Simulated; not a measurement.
**VF4: orbital moments and g values**

What g values does VF4 have, along which axes, and how far do they hang on the level of theory?

Program: an electronic-structure code. Level of theory: DFT, PBE+U, plane-wave PAW, PAW set soft_2, collinear spin, scalar-relativistic. Results are calculated unless marked as measured.

## Step 1: Set-up

It takes space group P2_1/c (No. 14, monoclinic). Conventional cell: a = 5.340 Å, b = 5.170 Å, c = 5.340 Å, α = 90.00°, β = 119.49°, γ = 90.00°. Nearest to V lie 6 F at 1.70 to 1.92 Å. F has 2 V at 1.92 Å nearest. Nearest to F lie 1 V at 1.70 Å. Farther neighbours and most contacts between anions are not listed.

The structure is an entry of the Crystallography Open Database.

The 2 V moments of the cell that is run start parallel. In a paramagnet exchange averages the ions' tensors into one line, which the cell's tensor stands for; it tells nothing where the spins pair up instead.

## Step 2: Parallel moments first

Parallel moments are the state that a strong field would give, and the simplest one in which the ions' g tensors add up.

input.yaml

```yaml
crystal:
  lattice:
    - [5.34, 0.0, 0.0]
    - [0.0, 5.17, 0.0]
    - [-2.6283809896, 0.0, 4.6478256575]
  atoms:
    - { symbol: V, position: [0.0, 0.5, 0.5], spin: 1.0 }
    - { symbol: V, position: [0.0, 0.0, 0.0], spin: 1.0 }
    - { symbol: F, position: [0.9255, 0.7976, 0.6693] }
    - { symbol: F, position: [0.0745, 0.2976, 0.8307] }
    - { symbol: F, position: [0.0745, 0.2024, 0.3307] }
    - { symbol: F, position: [0.9255, 0.7024, 0.1693] }
    - { symbol: F, position: [0.3519, 0.9142, 0.1614] }
    - { symbol: F, position: [0.6481, 0.4142, 0.3386] }
    - { symbol: F, position: [0.6481, 0.0858, 0.8386] }
    - { symbol: F, position: [0.3519, 0.5858, 0.6614] }
magnetization:
  spin_polarized: true
kpoints:
  mp_grid: { grid: [4, 4, 4] }
scf:
  lower_state_search: "off"
  occupations: { method: fermi_dirac, width: 0.01 }
hamiltonian:
  xc: pbe
  hubbard: [{ species: V, l: d, u_eff: 3 }]
output:
  efg: { contact_densities: true, quadrupole_moments_barn: { V: -0.052 } }
  forces: true
  eigenstates:
    nscf_kmesh: { grid: [4, 4, 4] }
    top_band: c53
    magnetocrystalline_anisotropy:
      directions:
# [... lines on directions and stored grids left out ...]
```

Launch:

```
> dft run input.yaml --threads 2 --pin off --max-ram 5120MiB --backend cpu --events-out ev --progress --plain --runs-dir out
```

Numbers of over 12 decimals in the logs are rounded to 6 here.

What it wrote:

```text
[...]
Engine: dft, aarch64-unknown-linux-gnu
Pseudopotentials: kind: paw
Pseudopotential: V, paw, valence charge 13, recommended cutoff 420 eV (normal), V.paw
Pseudopotential: F, paw, valence charge 7, recommended cutoff 420 eV (normal), F.paw
Functional definition: PBE
  parameter kappa = 0.804
  parameter beta = 0.066725
  exchange = pbe_x(kappa = kappa, mu = beta*pi^2/3)
  correlation = pbe_c(beta = beta)
Crystal: 10 atoms, lattice volume = 128.316 Å³
Basis set: ecut = 420 eV, 2507 PW (Γ), exchange–correlation on 72×72×72 points (8 copies of the dense FFT grid, shifted against one another)
Bands: 52, of which v1, the nominal top of the filled ones, is band 41 counted from 1 (40 counted from 0)
Symmetry: 4 space group operations
Space group: P21/c (ITA 14), of the structure as read, at distance tolerance 5.0e-5 Å
Magnetic group: BNS 14.75 (UNI 82), of the structure as read, at distance tolerance 5.0e-5 Å
[...]
atom  10  F      1.47144903     0.40618645     0.72186870
  max |Σ_I F_I| component: 5.55e-17 eV/Å
--- PAW observables at the nuclei: V_zz in 10²¹ V/m², potentials from the cell's mean, atoms counted from 1 ---
  atom   1  V  V_zz =    -6.936801   η = 0.0422   by run symmetry: allowed   C_q = +8.7220 MHz
            electrostatic potential = -2682.268826 V   contact ρ = 66010.771509 e/Å³   contact ρ_s (e/Å³): all electrons -1.249550, valence +0.508236
  atom   2  V  V_zz =    -6.936801   η = 0.0422   by run symmetry: allowed   C_q = +8.7220 MHz
            electrostatic potential = -2682.268826 V   contact ρ = 66010.771509 e/Å³   contact ρ_s (e/Å³): all electrons -1.249550, valence +0.508236
[...]
--- Band table (eV; the first three rows and the last of 60) ---
[...]
Occupation matrices written to <dir>
Error: eigenstates: no magnetocrystalline anisotropy is made: a magnetisation across the run's, or on a Hubbard shell a current within its spins, of those that the spin–orbit coupling raises, lowers the energy: the state is no minimum against it. The table stands
[key lines of the parts left out:]
SCF converged after 17 iterations
Magnetization: 2.0000 μB (42.0000 up, 40.0000 down)
Free energy (F): -12292.703057 eV
Fermi energy:    3.694599 eV
```

Wall time 2.1 min (2 threads of Arm Neoverse V1, shared host); peak memory 0.9 GiB.

The cell carries 2.00 μB, but the spin-orbit pass declined: the parallel state is no minimum against a turn of the moments, as in an antiferromagnet. The run is repeated with a compensated pattern of the same cell; there g counts the ions' own orbital moments, each along its spin, and leaves out the ligands' share.

## Step 3: Spin density and spin-orbit coupling

One collinear run gives the spin density, also at the nuclei; a second pass then couples the two spin channels by spin-orbit coupling for several directions of the moment, which gives orbital moments and direction energies. U = 3 eV on V is meant to offset the tendency of semilocal functionals to spread the spin.

Edit input.yaml of step 2 so:

```diff
@@ -7,3 +7,3 @@
     - { symbol: V, position: [0.0, 0.5, 0.5], spin: 1.0 }
-    - { symbol: V, position: [0.0, 0.0, 0.0], spin: 1.0 }
+    - { symbol: V, position: [0.0, 0.0, 0.0], spin: -1.0 }
     - { symbol: F, position: [0.9255, 0.7976, 0.6693] }
```

What it wrote:

```text
[...]
Crystal: 10 atoms, lattice volume = 128.316 Å³
Basis set: ecut = 420 eV, 2507 PW (Γ), exchange–correlation on 72×72×72 points (8 copies of the dense FFT grid, shifted against one another)
Bands: 52, of which v1, the nominal top of the filled ones, is band 41 counted from 1 (40 counted from 0)
Symmetry: 2 space group operations
[...]
k-points: 36 of 64
[...]
Starting moments: Σ|m| = 2 μB on 2 of 10 sites
Starting magnetic order: altermagnet, d-wave, bulk spin-momentum locking; spin-degenerate plane through Γ normal to [0 1 0] of the run's lattice
[...]
SCF iter   1: F=—  HF=-12300.734063 eV  |F-HF|=—  |Δ(HF+E_count)|=         —  Δρ=1.33e-1 (↑1.33e-1 ↓1.33e-1)  dr2=1.11e2  dr2_m=5.74e-1  M=-0.000 μB ∫|m|=3.225 μB  β_m=1.00  ethr=3.10e-3  ⟨swp⟩=6.1  Hψ=13111  notcnv=0  defer=34
[...]
SCF iter  16: F=-12292.728423 eV  HF=-12292.728423 eV  |F-HF|=2.17e-8  |Δ(HF+E_count)|=   9.85e-7  Δρ=4.34e-6 (↑4.33e-6 ↓4.34e-6)  dr2=5.22e-8  dr2_m=5.58e-9  M=0.000 μB ∫|m|=2.276 μB  ethr=1.22e-10  ⟨swp⟩=9.3  Hψ=16471  notcnv=0
SCF 1 converged in 16 iterations: F = -12292.728423 eV  dr2 = 5.22e-8
[...]
NSCF: frozen V_eff on 36 k-points
Magnetocrystalline anisotropy: 0 of 36 k-points coupled
Magnetocrystalline anisotropy: 36 of 36 k-points coupled
SCF converged after 16 iterations
Magnetization: 0.0000 μB (41.0000 up, 41.0000 down)
Absolute magnetization: 2.2692 μB (∫|ρ↑−ρ↓|, with the PAW one-centre terms)
[...]
Per-site moments (μB) at R_I (Å): [(0.721297, 0.699588), (-0.721297, 0.699588), (-0.00127278, 0.791274), (0.00127277, 0.791274), (-0.00127278, 0.791274), (0.00127277, 0.791274), (0.035173, 0.699588), (-0.035173, 0.699588), (0.035173, 0.699588), (-0.035173, 0.699588)]
Free energy (F): -12292.728423 eV
[...]
Internal energy: -12292.728423 eV  (E = F + TS)
E sigma→0 (E₀):  -12292.728423 eV
Fermi energy:    3.563832 eV
[...]
--- Forces (eV/Å), atoms counted from 1 ---
  atom   1  V      0.00000000     0.00000000     0.00000000
  atom   2  V      0.00000000     0.00000000     0.00000000
  atom   3  F     -0.11412160     0.09226027    -0.24058151
  atom   4  F      0.11412156     0.09226016     0.24058164
  atom   5  F      0.11412160    -0.09226027     0.24058151
  atom   6  F     -0.11412156    -0.09226016    -0.24058164
  atom   7  F      1.46625571    -0.39699965     0.72499889
  atom   8  F     -1.46625627    -0.39699984    -0.72499931
  atom   9  F     -1.46625571     0.39699965    -0.72499889
  atom  10  F      1.46625627     0.39699984     0.72499931
  max |Σ_I F_I| component: 0.00e0 eV/Å
[...]
atom   1  V  V_zz =    -6.925668   η = 0.0448   by run symmetry: allowed   C_q = +8.7080 MHz
[...]
atom   2  V  V_zz =    -6.925670   η = 0.0448   by run symmetry: allowed   C_q = +8.7080 MHz
[...]
atom   7  F  V_zz =    +1.961415   η = 0.0752   by run symmetry: allowed
[...]
atom   8  F  V_zz =    +1.961417   η = 0.0752   by run symmetry: allowed
[...]
atom   9  F  V_zz =    +1.961415   η = 0.0752   by run symmetry: allowed
[...]
atom  10  F  V_zz =    +1.961417   η = 0.0752   by run symmetry: allowed
[...]
--- Band table (eV; the first three rows and the last of 72) ---
[...]
Occupation matrices written to <dir>
```

Elapsed: 2.2 min, on 2 threads; peak memory 0.88 GiB; 4.3 min of CPU time.

The moments cancel in the cell; S = 1/2 on each ion. V (atom 2) has 6 F at 1.70 to 1.92 Å round it and 0.72 μB in its sphere.

The spin-orbit pass by direction; the orbital moments are those of the ions, each taken along its own spin and added:

```
direction  energy (meV)  orbital moment (μB)  on atom 1 (μB)
  [1 0 0]        0.0000              -0.0559         -0.0279
  [0 1 0]       -0.0273              -0.0466         -0.0233
  [0 0 1]       -0.0293              -0.0470         -0.0235
  [1 1 0]       -0.0137              -0.0512         -0.0283
  [1 0 1]       -0.0013              -0.0557         -0.0278
  [0 1 1]       -0.0284              -0.0468         -0.0246
  [1 1 1]       -0.0101              -0.0527         -0.0289
```

With g(n) = 2.0023 + L(n)/S, L and S summed over the cell's ions (S = 1), fitted to a symmetric tensor and averaged over the point group, the principal values are:

```
     g  axis x  axis y  axis z
1.9447    0.93    0.00    0.37
1.9557    0.00    1.00    0.00
1.9570   -0.37    0.00    0.93
```

For S = 1/2 there is no zero-field splitting, so the direction energies aren't used.

Contact couplings, A_iso = (4μ₀/3h) μB g_N μN ρ_s(0)/2S, with the ion's S:

```
atom  nucleus  atoms with this value  A_iso (MHz)
   1      ⁵¹V                      2       -218.3
```

The ion's own value rests on core polarisation and comes out too small in this program at this level.

## Step 4: The ladder

No level is known beforehand to be right for these quantities, so the functional, U, numerical settings and the datasets are varied. All functionals run on PAW datasets made for PBE.

Times are on 2 threads of Arm Neoverse V1, shared host.

```
                                     run   mesh     time    moment (μB)      g₁      g₂      g₃  A_iso ⁵¹V (MHz)
                            PBE+U V 3 eV  4×4×4  2.1 min           1.00       -       -       -           -217.7
              PBE+U V 3 eV, antiparallel  4×4×4  2.2 min  0.72 (sphere)  1.9447  1.9557  1.9570           -218.3
                       PBE, antiparallel  4×4×4  2.1 min  0.67 (sphere)  1.9490  1.9593  1.9611           -207.1
              PBE+U V 2 eV, antiparallel  4×4×4  2.3 min  0.71 (sphere)  1.9459  1.9567  1.9581           -215.9
  PBE+U V 3 eV, finer mesh, antiparallel  5×5×5  2.9 min  0.72 (sphere)  1.9447  1.9557  1.9570           -218.3
           PBEsol+U V 3 eV, antiparallel  4×4×4  2.3 min  0.72 (sphere)  1.9402  1.9491  1.9505           -210.0
PBE+U V 3 eV, JTH datasets, antiparallel  4×4×4  5.8 min  0.72 (sphere)  1.9442  1.9560  1.9573           -214.6
```

## Step 5: Results

| Property | Result |
| --- | --- |
| spin | S = 1/2 on V (as for V⁴⁺ d¹), 6 F at 1.70 to 1.92 Å |
| g | 1.9447, 1.9557, 1.9570 |
| A_iso on V, atom 1 | -218.3 MHz (⁵¹V) |

**Reading.** As a paramagnet of local spins, VF4 has S = 1/2 on each ion and g = 1.9447, 1.9557, 1.9570 (PBE+U V 3 eV); the run puts the contact coupling on V at -218 MHz. The shift is negative: in a shell less than half full the orbital moment opposes the spin. The mean g shift is -0.046 at U = 0 eV, -0.049 at U = 2 eV and -0.050 at U = 3 eV. The run with finer mesh moves g by less than 0.0001. Over the levels the principal g values move by up to 0.0106. Other datasets (JTH, at their own cutoff of 1500 eV) move it by 0.0005. The ion's coupling is -218 MHz with parallel and -218 MHz with antiparallel moments. The difference is the field sent by the neighbours, and the disordered paramagnet lies between. Forces of up to 1.7 eV/Å remain on the given positions, so the site's shape, and with it g and the couplings, may be off. Orbital moments are counted in the atomic spheres alone. The contact coupling of a d ion comes from core polarisation, which the runs underestimate, at times by more than half, by the functional and perhaps by the program's treatment of the core; the orbital part of the hyperfine coupling isn't included.

[Logs are printed without paths, hosts, clocks, repeated set-up lines and the standing remarks that a program may print on its own settings, such as how far it seeks lower states.]

[Hosts, paths, dates, database ids (printed as entryN), source tags and the programs' standing remarks are cut or masked in the printed files.]

[A later check with an all-electron program, on Mn²⁺ in one crystal, gave about the same coupling, so for Mn the shortfall against experiment is probably not the program's treatment of the core; other ions were not checked so.]
